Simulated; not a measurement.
# Collinear magnetic orders of Ca2CuO3

A self-consistent run ends on one state, which hangs on the start. Several orders of Ca2CuO3 are therefore started and their energies compared.

Program: an electronic-structure code. Level of theory: PBEsol with U = 6 eV on Cu d; plane-wave spin-polarised DFT, collinear, default PAW files, self-consistent single point. Results are calculated unless marked as measured.

### 1. Set-up

It takes space group Immm (No. 71, orthorhombic). The conventional cell has a = 3.259 Å, b = 3.779 Å, c = 12.239 Å, α = 90.00°, β = 90.00°, γ = 90.00°. Nearest to Ca lie 7 O at 2.33 to 2.50 Å. Nearest to Cu lie 4 O at 1.89 to 1.96 Å. O has 1 Cu at 1.96 Å and 5 Ca at 2.33 to 2.50 Å nearest. O has 2 Cu at 1.89 Å and 4 Ca at 2.45 Å nearest. Farther neighbours and most contacts between anions are not listed.

### 2. Run 1 (ferro +)

The density is converged from the given moments; the state reached depends on that start.

All moments start parallel, the simplest order.

The input, input.yaml:

```yaml
crystal:
  lattice:
    - [-1.6295, 1.8895, 6.1195]
    - [1.6295, -1.8895, 6.1195]
    - [1.6295, 1.8895, -6.1195]
  atoms:
    - { symbol: Ca, position: [0.85, 0.35, 0.5] }
    - { symbol: Ca, position: [0.15, 0.65, 0.5] }
    - { symbol: Cu, position: [0.5, 0.0, 0.5], spin: 1.0 }
    - { symbol: O, position: [0.66, 0.16, 0.5] }
    - { symbol: O, position: [0.34, 0.84, 0.5] }
    - { symbol: O, position: [0.0, 0.0, 0.0] }
magnetization:
  spin_polarized: true
kpoints:
  mp_grid: { grid: [10, 10, 10] }
hamiltonian:
  xc: pbesol
  hubbard: { sites: [{ species: Cu, l: d, u_eff: 6.0 }] }
scf:
  occupations: { method: fermi_dirac, width: 0.02 }
checkpoint:
  write: ground.run
  compress: false
  write_wavefunctions: false
  write_every: 100000
```

Started as:

```
$ dft run input.yaml --threads 8 --pin off --max-ram 15360MiB --backend cpu --events-out ev --progress --plain --runs-dir out
```

Numbers of over 12 decimals in the logs are rounded to 6 here.

What it wrote:

```text
basis.fft_grid_basis auto: the FFT boxes are laid along the combinations [[1, 0, 1], [0, 1, 1], [0, 0, 1]] of the cell's own vectors, 3.779, 3.259 and 6.609 Å long. The dense box has 27×24×45 points. Along the cell's own vectors, as sized, it would have 45×45×45, 3.12 times as many. Of the 8 symmetry operations that the crystal satisfies within crystal.symmetry.tolerance (time reversal apart; of a slab, those that ke [...]
Ca: projections on atomic orbitals take those of the free atom [Ne] 3s2 3p6 4s2, of charge +0.00 (hamiltonian.pseudopotentials.projection_atoms); the dataset's partial waves leave at most 2.9e-7 of an orbital's norm unspanned inside its sphere
Cu: projections on atomic orbitals take those of the free atom [Ne] 3s2 3p6 3d10 4s1, of charge +0.00 (hamiltonian.pseudopotentials.projection_atoms); the dataset's partial waves leave at most 2.0e-6 of an orbital's norm unspanned inside its sphere
O: projections on atomic orbitals take those of the free atom [He] 2s2 2p4, of charge +0.00 (hamiltonian.pseudopotentials.projection_atoms); the dataset's partial waves leave at most 1.9e-8 of an orbital's norm unspanned inside its sphere
Engine: dft, aarch64-unknown-linux-gnu
Pseudopotentials: kind: paw
Pseudopotential: Ca, paw, valence charge 10, recommended cutoff 420 eV (normal), Ca.paw
Pseudopotential: Cu, paw, valence charge 19, recommended cutoff 420 eV (normal), Cu.paw
Pseudopotential: O, paw, valence charge 6, recommended cutoff 420 eV (normal), O.paw
Functional definition: PBEsol
  exchange = pbesol_x
  correlation = pbesol_c
Crystal: 6 atoms, lattice volume = 75.366 Å³
Basis set: ecut = 420 eV, 1483 PW (Γ), FFT grids on a1+a3, a2+a3, a3
Bands: 35, of which v1, the nominal top of the filled ones, is band 29 counted from 1 (28 counted from 0)
Symmetry: 8 space group operations
Space group: Immm (ITA 71), of the structure as read, at distance tolerance 4.2e-5 Å
Magnetic group: BNS 71.533 (UNI 631), of the structure as read, at distance tolerance 4.2e-5 Å
k-points: 171 of 1000
Non-local potential: Ca, projectors of the file, l = 0: 3, l = 1: 2, l = 2: 2
Non-local potential: Cu, projectors of the file, l = 0: 3, l = 1: 2, l = 2: 3, l = 3: 1
Non-local potential: O, projectors of the file, l = 0: 2, l = 1: 2, l = 2: 1
PAW form: soft (Blöchl's): semilocal exchange-correlation on the pseudo side does not see the compensation charge
PAW frozen core: Ca, regenerated for the run's functional, and the local potential with it (the file was generated under x = pbe(κ = 0.804, μ = 0.219515), c = pbe(β = 0.066725))
PAW frozen core: Cu, regenerated for the run's functional, and the local potential with it (the file was generated under x = pbe(κ = 0.804, μ = 0.219515), c = pbe(β = 0.066725))
PAW frozen core: O, regenerated for the run's functional, and the local potential with it (the file was generated under x = pbe(κ = 0.804, μ = 0.219515), c = pbe(β = 0.066725))
PAW one-centre angular grid: Ca, 110 points (default); XC on 64 Gauss nodes
PAW one-centre angular grid: Cu, 590 points (default); XC on 64 Gauss nodes
PAW one-centre angular grid: O, 110 points (default); XC on 64 Gauss nodes
Initial density: superposition of atomic densities (chi_scale 0.1, normalization cell, long waves kept (reshape's long-wave potential 0.05 eV rms))
Starting moments: Σ|m| = 1 μB on 1 of 6 sites
Initial wavefunctions: pseudopotential atomic-orbital guess
Functional: x = pbesol(κ = 0.804, μ = 0.123457), c = pbesol(β = 0.046)
SCF iter   1: F=—  HF=-11865.610662 eV  |F-HF|=—  |Δ(HF+E_count)|=         —  Δρ=7.99e-2 (↑7.99e-2 ↓5.49e-2)  dr2=1.13e1  dr2_m=1.00e0  M=0.320 μB ∫|m|=0.399 μB  β_m=0.30  ethr=3.10e-3  ⟨swp⟩=8.6  Hψ=59028  notcnv=0  defer=4
preconditioner: auto → Kerker (q_TF=auto, 2.604 Å⁻¹)  [metal: Δε(μ)=0.013 eV  Ē_g=13.660 eV  σ=0.020 eV  W_gap=0.16  n_scr=24 (ndim 8)  ℏωp=28.7 eV  f_vac=0.000  D(μ)=1.38/eV (n_scr^D=6)]
spin=Collinear: Kerker preconditioning applied to the charge; magnetization (m = ρ↑ − ρ↓) channel mixes plain (no charge-response kernel on spin).
SCF iter   2: F=—  HF=-11864.152494 eV  |F-HF|=—  |Δ(HF+E_count)|=    1.46e0  Δρ=4.34e-2 (↑4.34e-2 ↓3.38e-2)  dr2=3.54e0  dr2_m=5.56e-1  M=0.331 μB ∫|m|=0.385 μB  β_m=0.30  ethr=3.10e-3  ⟨swp⟩=2.9  Hψ=21785  notcnv=0  defer=594
SCF iter   3: F=—  HF=-11863.626752 eV  |F-HF|=—  |Δ(HF+E_count)|=   5.26e-1  Δρ=2.79e-2 (↑2.79e-2 ↓1.90e-2)  dr2=1.39e0  dr2_m=2.54e-1  M=0.368 μB ∫|m|=0.414 μB  β_m=0.30  ethr=3.10e-3  ⟨swp⟩=3.7  Hψ=20495  notcnv=0  defer=590
SCF iter   4: F=—  HF=-11863.325736 eV  |F-HF|=—  |Δ(HF+E_count)|=   3.01e-1  Δρ=2.03e-2 (↑1.44e-2 ↓2.03e-2)  dr2=2.98e-1  dr2_m=1.67e-1  M=0.347 μB ∫|m|=0.386 μB  β_m=0.30  ethr=2.44e-3  ⟨swp⟩=4.1  Hψ=24150  notcnv=0  defer=575
SCF iter   5: F=—  HF=-11863.265193 eV  |F-HF|=—  |Δ(HF+E_count)|=   6.05e-2  Δρ=1.73e-2 (↑1.01e-2 ↓1.73e-2)  dr2=1.05e-1  dr2_m=1.05e-1  M=0.328 μB ∫|m|=0.364 μB  β_m=0.30  ethr=5.23e-4  ⟨swp⟩=3.2  Hψ=19953  notcnv=0  defer=574
SCF iter   6: F=—  HF=-11863.289249 eV  |F-HF|=—  |Δ(HF+E_count)|=   2.41e-2  Δρ=1.02e-2 (↑8.78e-3 ↓1.02e-2)  dr2=2.36e-2  dr2_m=5.96e-2  M=0.320 μB ∫|m|=0.354 μB  β_m=0.30  ethr=1.85e-4  ⟨swp⟩=2.9  Hψ=23524  notcnv=0  defer=572
SCF iter   7: F=—  HF=-11863.287774 eV  |F-HF|=—  |Δ(HF+E_count)|=   1.48e-3  Δρ=8.22e-3 (↑6.50e-3 ↓8.22e-3)  dr2=1.18e-2  dr2_m=3.58e-2  M=0.310 μB ∫|m|=0.342 μB  β_m=0.30  ethr=4.14e-5  ⟨swp⟩=3.3  Hψ=16883  notcnv=0  defer=573
SCF iter   8: F=—  HF=-11863.289727 eV  |F-HF|=—  |Δ(HF+E_count)|=   1.95e-3  Δρ=6.73e-3 (↑6.73e-3 ↓3.31e-3)  dr2=8.19e-3  dr2_m=1.65e-2  M=0.315 μB ∫|m|=0.347 μB  β_m=0.30  ethr=2.07e-5  ⟨swp⟩=2.9  Hψ=21230  notcnv=0  defer=572
SCF iter   9: F=—  HF=-11863.292346 eV  |F-HF|=—  |Δ(HF+E_count)|=   2.62e-3  Δρ=5.38e-3 (↑5.38e-3 ↓2.01e-3)  dr2=7.13e-3  dr2_m=9.07e-3  M=0.313 μB ∫|m|=0.344 μB  β_m=0.30  ethr=1.44e-5  ⟨swp⟩=2.2  Hψ=14630  notcnv=0  defer=571
SCF iter  10: F=—  HF=-11863.292542 eV  |F-HF|=—  |Δ(HF+E_count)|=   1.96e-4  Δρ=3.65e-3 (↑3.65e-3 ↓2.16e-3)  dr2=1.80e-3  dr2_m=5.74e-3  M=0.307 μB ∫|m|=0.337 μB  β_m=0.30  ethr=1.25e-5  ⟨swp⟩=1.6  Hψ=12125  notcnv=0  defer=570
[...]
spin-set hold released at iteration 10 (site moments contracting): the magnetisation degrees of freedom join the quasi-Newton model from the next iteration; the mixer history was flushed
[...]
SCF iter  71: F=—  HF=-11863.288593 eV  |F-HF|=—  |Δ(HF+E_count)|=   3.83e-4  Δρ=2.14e-3 (↑1.97e-3 ↓2.14e-3)  dr2=6.77e-5  dr2_m=2.91e-3  M=0.399 μB ∫|m|=0.444 μB  ethr=1.74e-9  ⟨swp⟩=1.0  Hψ=34832  notcnv=0
Mixer restart at iter 71: flushing history
iteration 71: the SCF's residuals had fallen too slowly under its mixing. It goes on by minimising its free energy, and can end on another state than longer mixing would; under `scf.algorithm: density_mixing` no SCF does so, but by `scf.convergence.dm_fallback`
SCF iter  72: F=—  HF=-11863.318985 eV  |F-HF|=—  |Δ(HF+E_count)|=   3.04e-2  Δρ=2.19e-3 (↑2.19e-3 ↓1.47e-3)  dr2=4.74e-3  dr2_m=7.72e-4  M=0.000 μB ∫|m|=0.020 μB  ethr=1.74e-9  ⟨swp⟩=5.7  Hψ=105647  notcnv=0
SCF iter  73: F=—  HF=-11863.318301 eV  |F-HF|=—  |Δ(HF+E_count)|=   6.84e-4  Δρ=6.74e-4 (↑6.74e-4 ↓3.27e-4)  dr2=5.88e-4  dr2_m=4.73e-5  M=0.000 μB ∫|m|=0.006 μB  ethr=1.74e-9  ⟨swp⟩=4.4  Hψ=57059  notcnv=0
SCF iter  74: F=—  HF=-11863.318185 eV  |F-HF|=—  |Δ(HF+E_count)|=   1.16e-4  Δρ=2.07e-4 (↑1.52e-4 ↓2.07e-4)  dr2=7.65e-5  dr2_m=3.08e-6  M=0.000 μB ∫|m|=0.002 μB  ethr=1.74e-9  ⟨swp⟩=4.2  Hψ=49830  notcnv=0
SCF iter  75: F=—  HF=-11863.318170 eV  |F-HF|=—  |Δ(HF+E_count)|=   1.52e-5  Δρ=2.65e-5 (↑2.00e-5 ↓2.65e-5)  dr2=9.96e-7  dr2_m=2.19e-7  M=0.000 μB ∫|m|=0.000 μB  ethr=1.74e-9  ⟨swp⟩=3.1  Hψ=42591  notcnv=0
SCF iter  76: F=—  HF=-11863.318169 eV  |F-HF|=—  |Δ(HF+E_count)|=   1.21e-7  Δρ=4.38e-6 (↑4.38e-6 ↓2.57e-6)  dr2=2.68e-8  dr2_m=1.80e-9  M=0.000 μB ∫|m|=0.000 μB  ethr=1.75e-10  ⟨swp⟩=2.1  Hψ=31534  notcnv=0
SCF iter  77: F=—  HF=-11863.318169 eV  |F-HF|=—  |Δ(HF+E_count)|=   5.96e-9  Δρ=5.36e-7 (↑4.34e-7 ↓5.36e-7)  dr2=1.70e-10  dr2_m=1.15e-10  M=0.000 μB ∫|m|=0.000 μB  ethr=4.71e-11  ⟨swp⟩=1.2  Hψ=30360  notcnv=0
SCF iter  78: F=-11863.318169 eV  HF=-11863.318169 eV  |F-HF|=5.46e-12  |Δ(HF+E_count)|=  2.91e-11  Δρ=1.22e-7 (↑1.22e-7 ↓9.34e-8)  dr2=1.54e-11  dr2_m=3.59e-12  M=0.000 μB ∫|m|=0.000 μB  ethr=1.00e-12  ⟨swp⟩=1.0  Hψ=30540  notcnv=0
SCF iter  79: F=-11863.318169 eV  HF=-11863.318169 eV  |F-HF|=7.28e-12  |Δ(HF+E_count)|=  3.64e-12  Δρ=1.21e-7 (↑1.21e-7 ↓9.33e-8)  dr2=1.52e-11  dr2_m=3.58e-12  M=0.000 μB ∫|m|=0.000 μB  ethr=1.00e-12  ⟨swp⟩=1.0  Hψ=30424  notcnv=0
SCF 1 converged in 79 iterations: F = -11863.318169 eV  dr2 = 1.52e-11
  greatest PAW one-centre occupation: 1.000 electrons in one spin orbital (limit 2), on the Cu atom at site 2 (counted from 0), in its partial waves of l = 0
WARN: the starting moments were not kept: the SCF closed with an absolute magnetisation of 2.0e-6 μB, where they sum to 1 μB in size (1 site). That is at most 0.1 of that sum. Measured as dr2_m measures the in/out step, that magnetisation stands 8.7e-13 eV from none, at or under the dr2_threshold of 1.0e-7 eV: it is no larger than a step whose dr2_m would equal this threshold. The system may hold no moment; this SCF  [...]
SCF converged after 79 iterations
Magnetization: 0.0000 μB (28.5000 up, 28.5000 down)
Absolute magnetization: 0.0000 μB (∫|ρ↑−ρ↓|, with the PAW one-centre terms)
Spin contamination: 0.0000 ħ² per cell (⟨S²⟩ above its minimum at these occupations)
Per-site moments (μB) at R_I (Å): [(-6.152085171724992e-8, 0.959232), (-6.152085173964162e-8, 0.959232), (-7.608006559638928e-9, 0.779419), (3.836442584408164e-7, 0.807774), (3.836442585156558e-7, 0.807774), (2.263396632383396e-7, 0.779419)]
Free energy (F): -11863.318169 eV
Harris-Foulkes:  -11863.318169 eV  (|F-HF|=7.28e-12)
Internal energy: -11863.318140 eV  (E = F + TS)
E sigma→0 (E₀):  -11863.318155 eV
Entropy (-TS):   -0.000029 eV (-0.005 meV/atom)
Fermi energy:    9.792921 eV
--- Per-component energies (eV) ---
  E_band       = -678.021101
  E_kinetic    = 1381.014808
  E_local      = -7808.066539  (includes V_loc(G=0)·N_el)
  E_nonlocal   = 670.022191
  E_hartree    = 3266.571287
  E_xc         = -581.255095
  E_vxc        = -739.290136  (∫ρ·V_xc dr)
  E_hubbard    = 1.159091  (on-site DFT+U / exact-exchange correction)
  E_vhub       = -26.301387  (the Hubbard potential's part of the band-sum identity)
  E_paw        = -3758.134590  (= ΣΔE_a)
  E_vpaw       = -688.550212  (= ΣTr[D̂ρ^β])
  E_aug_tail   = 0.007488  (compensation charges beyond the density's cutoff)
  E_ewald      = -5035.186435
  E_core_change = 0.549655  (= ΣΔE_core)
  E_smearing   = -0.000029  (= −TS)
  E_closure    = -0.000000  (closes the sum)
  Σ components = -11863.318169   (vs F -11863.318169, Δ=0.00e0)
--- Band table (eV; the first three rows and the last of 342) ---
  k-point 0 ↑: bands = [... 25 lower, 8.1035, 8.2182, 8.3335, 8.3420, 11.9773, 13.1964, 13.5857, 15.1585, ... 2 higher]
  k-point 1 ↑: bands = [... 25 lower, 7.9978, 8.1496, 8.1499, 8.6437, 12.3746, 13.5537, 14.0020, 15.1861, ... 2 higher]
  k-point 2 ↑: bands = [... 25 lower, 7.7765, 7.9324, 8.0579, 9.3909, 13.1571, 14.3208, 14.8362, 15.2174, ... 2 higher]
  k-point 170 ↓: bands = [... 25 lower, 7.9931, 8.2952, 8.3065, 8.6281, 12.4031, 13.9241, 14.2282, 14.4427, ... 2 higher]
Occupation matrices written to <dir>
```

Run time: 86 s. Hardware: 8 threads of Arm Neoverse V2, shared host; peak memory 2.3 GiB.

In the SCF lines HF is the Harris–Foulkes energy and dr2 the Hartree energy of the density residual, in eV; the loop may stop once dr2 is under the threshold and the program's other checks hold. Hψ counts applications of the Hamiltonian.

The site moment vanishes on all atoms.

The run ends non-magnetic by the rule used here (no moment over 0.15 μB; the largest is 0.000).

### 3. Order 2, typed as antiferro q=(0,1/2,0) +−

Wavevectors q are in fractions of the reciprocal vectors of the first cell as typed.

Now an order with opposed moments, at the same cutoff and smearing.

The cell is doubled to 12 atoms to hold this order.

input.yaml, the sections that differ from step 2:

```yaml
crystal:
  lattice:
    - [-1.6295, 1.8895, 6.1195]
    - [3.259, -3.779, 12.239]
    - [1.6295, 1.8895, -6.1195]
  atoms:
    - { symbol: Ca, position: [0.85, 0.175, 0.5] }
    - { symbol: Ca, position: [0.85, 0.675, 0.5] }
    - { symbol: Ca, position: [0.15, 0.325, 0.5] }
    - { symbol: Ca, position: [0.15, 0.825, 0.5] }
    - { symbol: Cu, position: [0.5, 0.0, 0.5], spin: 1.0 }
    - { symbol: Cu, position: [0.5, 0.5, 0.5], spin: -1.0 }
    - { symbol: O, position: [0.66, 0.08, 0.5] }
    - { symbol: O, position: [0.66, 0.58, 0.5] }
    - { symbol: O, position: [0.34, 0.42, 0.5] }
    - { symbol: O, position: [0.34, 0.92, 0.5] }
    - { symbol: O, position: [0.0, 0.0, 0.0] }
    - { symbol: O, position: [0.0, 0.5, 0.0] }
kpoints:
  mp_grid: { grid: [10, 5, 10] }
output:
  write_density: true
  write_potential: true
  elf: true
  volumetric_format: npy
# magnetization, hamiltonian, scf, checkpoint: as in step 2
```

What it wrote:

```text
[...]
Crystal: 12 atoms, lattice volume = 150.733 Å³
Basis set: ecut = 420 eV, 2947 PW (Γ)
Bands: 70, of which v1, the nominal top of the filled ones, is band 57 counted from 1 (56 counted from 0)
Symmetry: 4 space group operations
[...]
k-points: 141 of 500
[...]
Starting moments: Σ|m| = 2 μB on 2 of 12 sites
Starting magnetic order: antiferromagnet; a translation exchanges its spin sublattices: spin-degenerate at every k-point
[...]
SCF iter   1: F=—  HF=-23731.227476 eV  |F-HF|=—  |Δ(HF+E_count)|=         —  Δρ=6.81e-2 (↑6.81e-2 ↓6.81e-2)  dr2=2.28e1  dr2_m=1.90e0  M=0.000 μB ∫|m|=0.837 μB  β_m=0.30  ethr=3.10e-3  ⟨swp⟩=8.7  Hψ=45549  notcnv=0  defer=188
[...]
SCF iter  21: F=-23726.585358 eV  HF=-23726.585358 eV  |F-HF|=4.40e-8  |Δ(HF+E_count)|=   3.24e-8  Δρ=2.43e-6 (↑2.43e-6 ↓2.43e-6)  dr2=5.52e-8  dr2_m=2.36e-11  M=0.000 μB ∫|m|=0.851 μB  ethr=8.77e-11  ⟨swp⟩=12.1  Hψ=36358  notcnv=0
SCF 1 converged in 21 iterations: F = -23726.585358 eV  dr2 = 5.52e-8
[...]
SCF converged after 21 iterations
Magnetization: 0.0000 μB (57.0000 up, 57.0000 down)
Absolute magnetization: 0.8420 μB (∫|ρ↑−ρ↓|, with the PAW one-centre terms)
[...]
Per-site moments (μB) at R_I (Å): [(0.0019899, 0.959232), (-0.0019899, 0.959232), (-0.0019899, 0.959232), (0.0019899, 0.959232), (0.233882, 0.779419), (-0.233882, 0.779419), (0.040875, 0.807774), (-0.040875, 0.807774), (-0.040875, 0.807774), (0.040875, 0.807774), (0.062432, 0.779419), (-0.062432, 0.779419)]
Free energy (F): -23726.585358 eV
[...]
Internal energy: -23726.584566 eV  (E = F + TS)
E sigma→0 (E₀):  -23726.584962 eV
Entropy (-TS):   -0.000792 eV (-0.066 meV/atom)
Fermi energy:    9.849472 eV
[...]
--- Band table (eV; the first three rows and the last of 282) ---
  k-point 0 ↑: bands = [... 53 lower, 8.0214, 8.2418, 8.3527, 8.3553, 8.9052, 11.9561, 13.2108, 13.6014, ... 9 higher]
  k-point 1 ↑: bands = [... 53 lower, 8.0296, 8.1504, 8.1613, 8.3827, 9.2621, 12.3541, 13.5266, 13.5687, ... 9 higher]
  k-point 2 ↑: bands = [... 53 lower, 7.9492, 8.0277, 8.0932, 9.0521, 9.9251, 13.1367, 13.3193, 14.3367, ... 9 higher]
  k-point 140 ↓: bands = [... 53 lower, 7.7503, 7.9717, 7.9942, 8.1273, 8.9853, 13.1704, 13.5757, 14.2237, ... 9 higher]
Occupation matrices written to <dir>
```

Run time: 23 s. Hardware: 8 threads; peak memory 2.5 GiB.

Site moment by atom:

| atom | site moment (μB) |
| --- | --- |
| Ca1 | 0.002 |
| Ca2 | -0.002 |
| Ca3 | -0.002 |
| Ca4 | 0.002 |
| Cu5 | 0.234 |
| Cu6 | -0.234 |
| O7 | 0.041 |
| O8 | -0.041 |
| O9 | -0.041 |
| O10 | 0.041 |
| O11 | 0.062 |
| O12 | -0.062 |

The run ends antiferromagnetic, with moments up to 0.234 μB, 4.25 meV an atom above the first run in free energy.

### 4. Run 3 (antiferro q=(0,0,1/2) +−)

A self-consistent run from these starting moments shows which magnetic state they lead to.

This order needs a doubled cell of 12 atoms.

This run holds the same structure in another cell (b 13.217 → 6.609 Å, c 6.609 → 13.217 Å).

input.yaml, the sections that differ from step 3:

```yaml
crystal:
  lattice:
    - [-1.6295, 1.8895, 6.1195]
    - [1.6295, -1.8895, 6.1195]
    - [3.259, 3.779, -12.239]
  atoms:
    - { symbol: Ca, position: [0.85, 0.35, 0.25] }
    - { symbol: Ca, position: [0.85, 0.35, 0.75] }
    - { symbol: Ca, position: [0.15, 0.65, 0.25] }
    - { symbol: Ca, position: [0.15, 0.65, 0.75] }
    - { symbol: Cu, position: [0.5, 0.0, 0.25], spin: 1.0 }
    - { symbol: Cu, position: [0.5, 0.0, 0.75], spin: -1.0 }
    - { symbol: O, position: [0.66, 0.16, 0.25] }
    - { symbol: O, position: [0.66, 0.16, 0.75] }
    - { symbol: O, position: [0.34, 0.84, 0.25] }
    - { symbol: O, position: [0.34, 0.84, 0.75] }
    - { symbol: O, position: [0.0, 0.0, 0.0] }
    - { symbol: O, position: [0.0, 0.0, 0.5] }
kpoints:
  mp_grid: { grid: [10, 10, 5] }
# magnetization, hamiltonian, scf, checkpoint: as in step 3
# output: removed
```

What it wrote:

```text
[...]
Crystal: 12 atoms, lattice volume = 150.733 Å³
Basis set: ecut = 420 eV, 2953 PW (Γ), FFT grids on a1+a2+a3, a2, −a1+a2
Bands: 70, of which v1, the nominal top of the filled ones, is band 57 counted from 1 (56 counted from 0)
Symmetry: 4 space group operations
[...]
k-points: 141 of 500
[...]
Starting moments: Σ|m| = 2 μB on 2 of 12 sites
[...]
Free energy (F): -23726.846550 eV
[...]
Internal energy: -23726.846550 eV  (E = F + TS)
E sigma→0 (E₀):  -23726.846550 eV
Fermi energy:    9.850168 eV
[...]
Occupation matrices written to <dir>
[key lines of the parts left out:]
SCF converged after 24 iterations
Magnetization: 0.0000 μB (57.0000 up, 57.0000 down)
```

The job ended after 27 s (8 threads; peak memory 2.4 GiB).

Site moment by atom:

| atom | site moment (μB) |
| --- | --- |
| Ca1 | 0.004 |
| Ca2 | -0.004 |
| Ca3 | 0.004 |
| Ca4 | -0.004 |
| Cu5 | 0.451 |
| Cu6 | -0.451 |
| O7 | 0.079 |
| O8 | -0.079 |
| O9 | 0.079 |
| O10 | -0.079 |
| O11 | 0.000 |
| O12 | 0.000 |

The run ends antiferromagnetic, with moments up to 0.451 μB, 17.5 meV an atom below the first run in free energy.

(Part 1 of 2 ends here.)

[Logs and program files are shortened in this print: banners, set-up blocks, solver, clock and traceback lines can be left out without a mark of their own.]

[Logs are printed without paths, hosts, clocks, repeated set-up lines and the standing remarks that a program may print on its own settings, such as how far it seeks lower states.]

[Hosts, paths, dates, database ids (printed as entryN), source tags and the programs' standing remarks are cut or masked in the printed files.]

[Where a cell is said to come from a database of computed structures, the database is the Materials Project.]
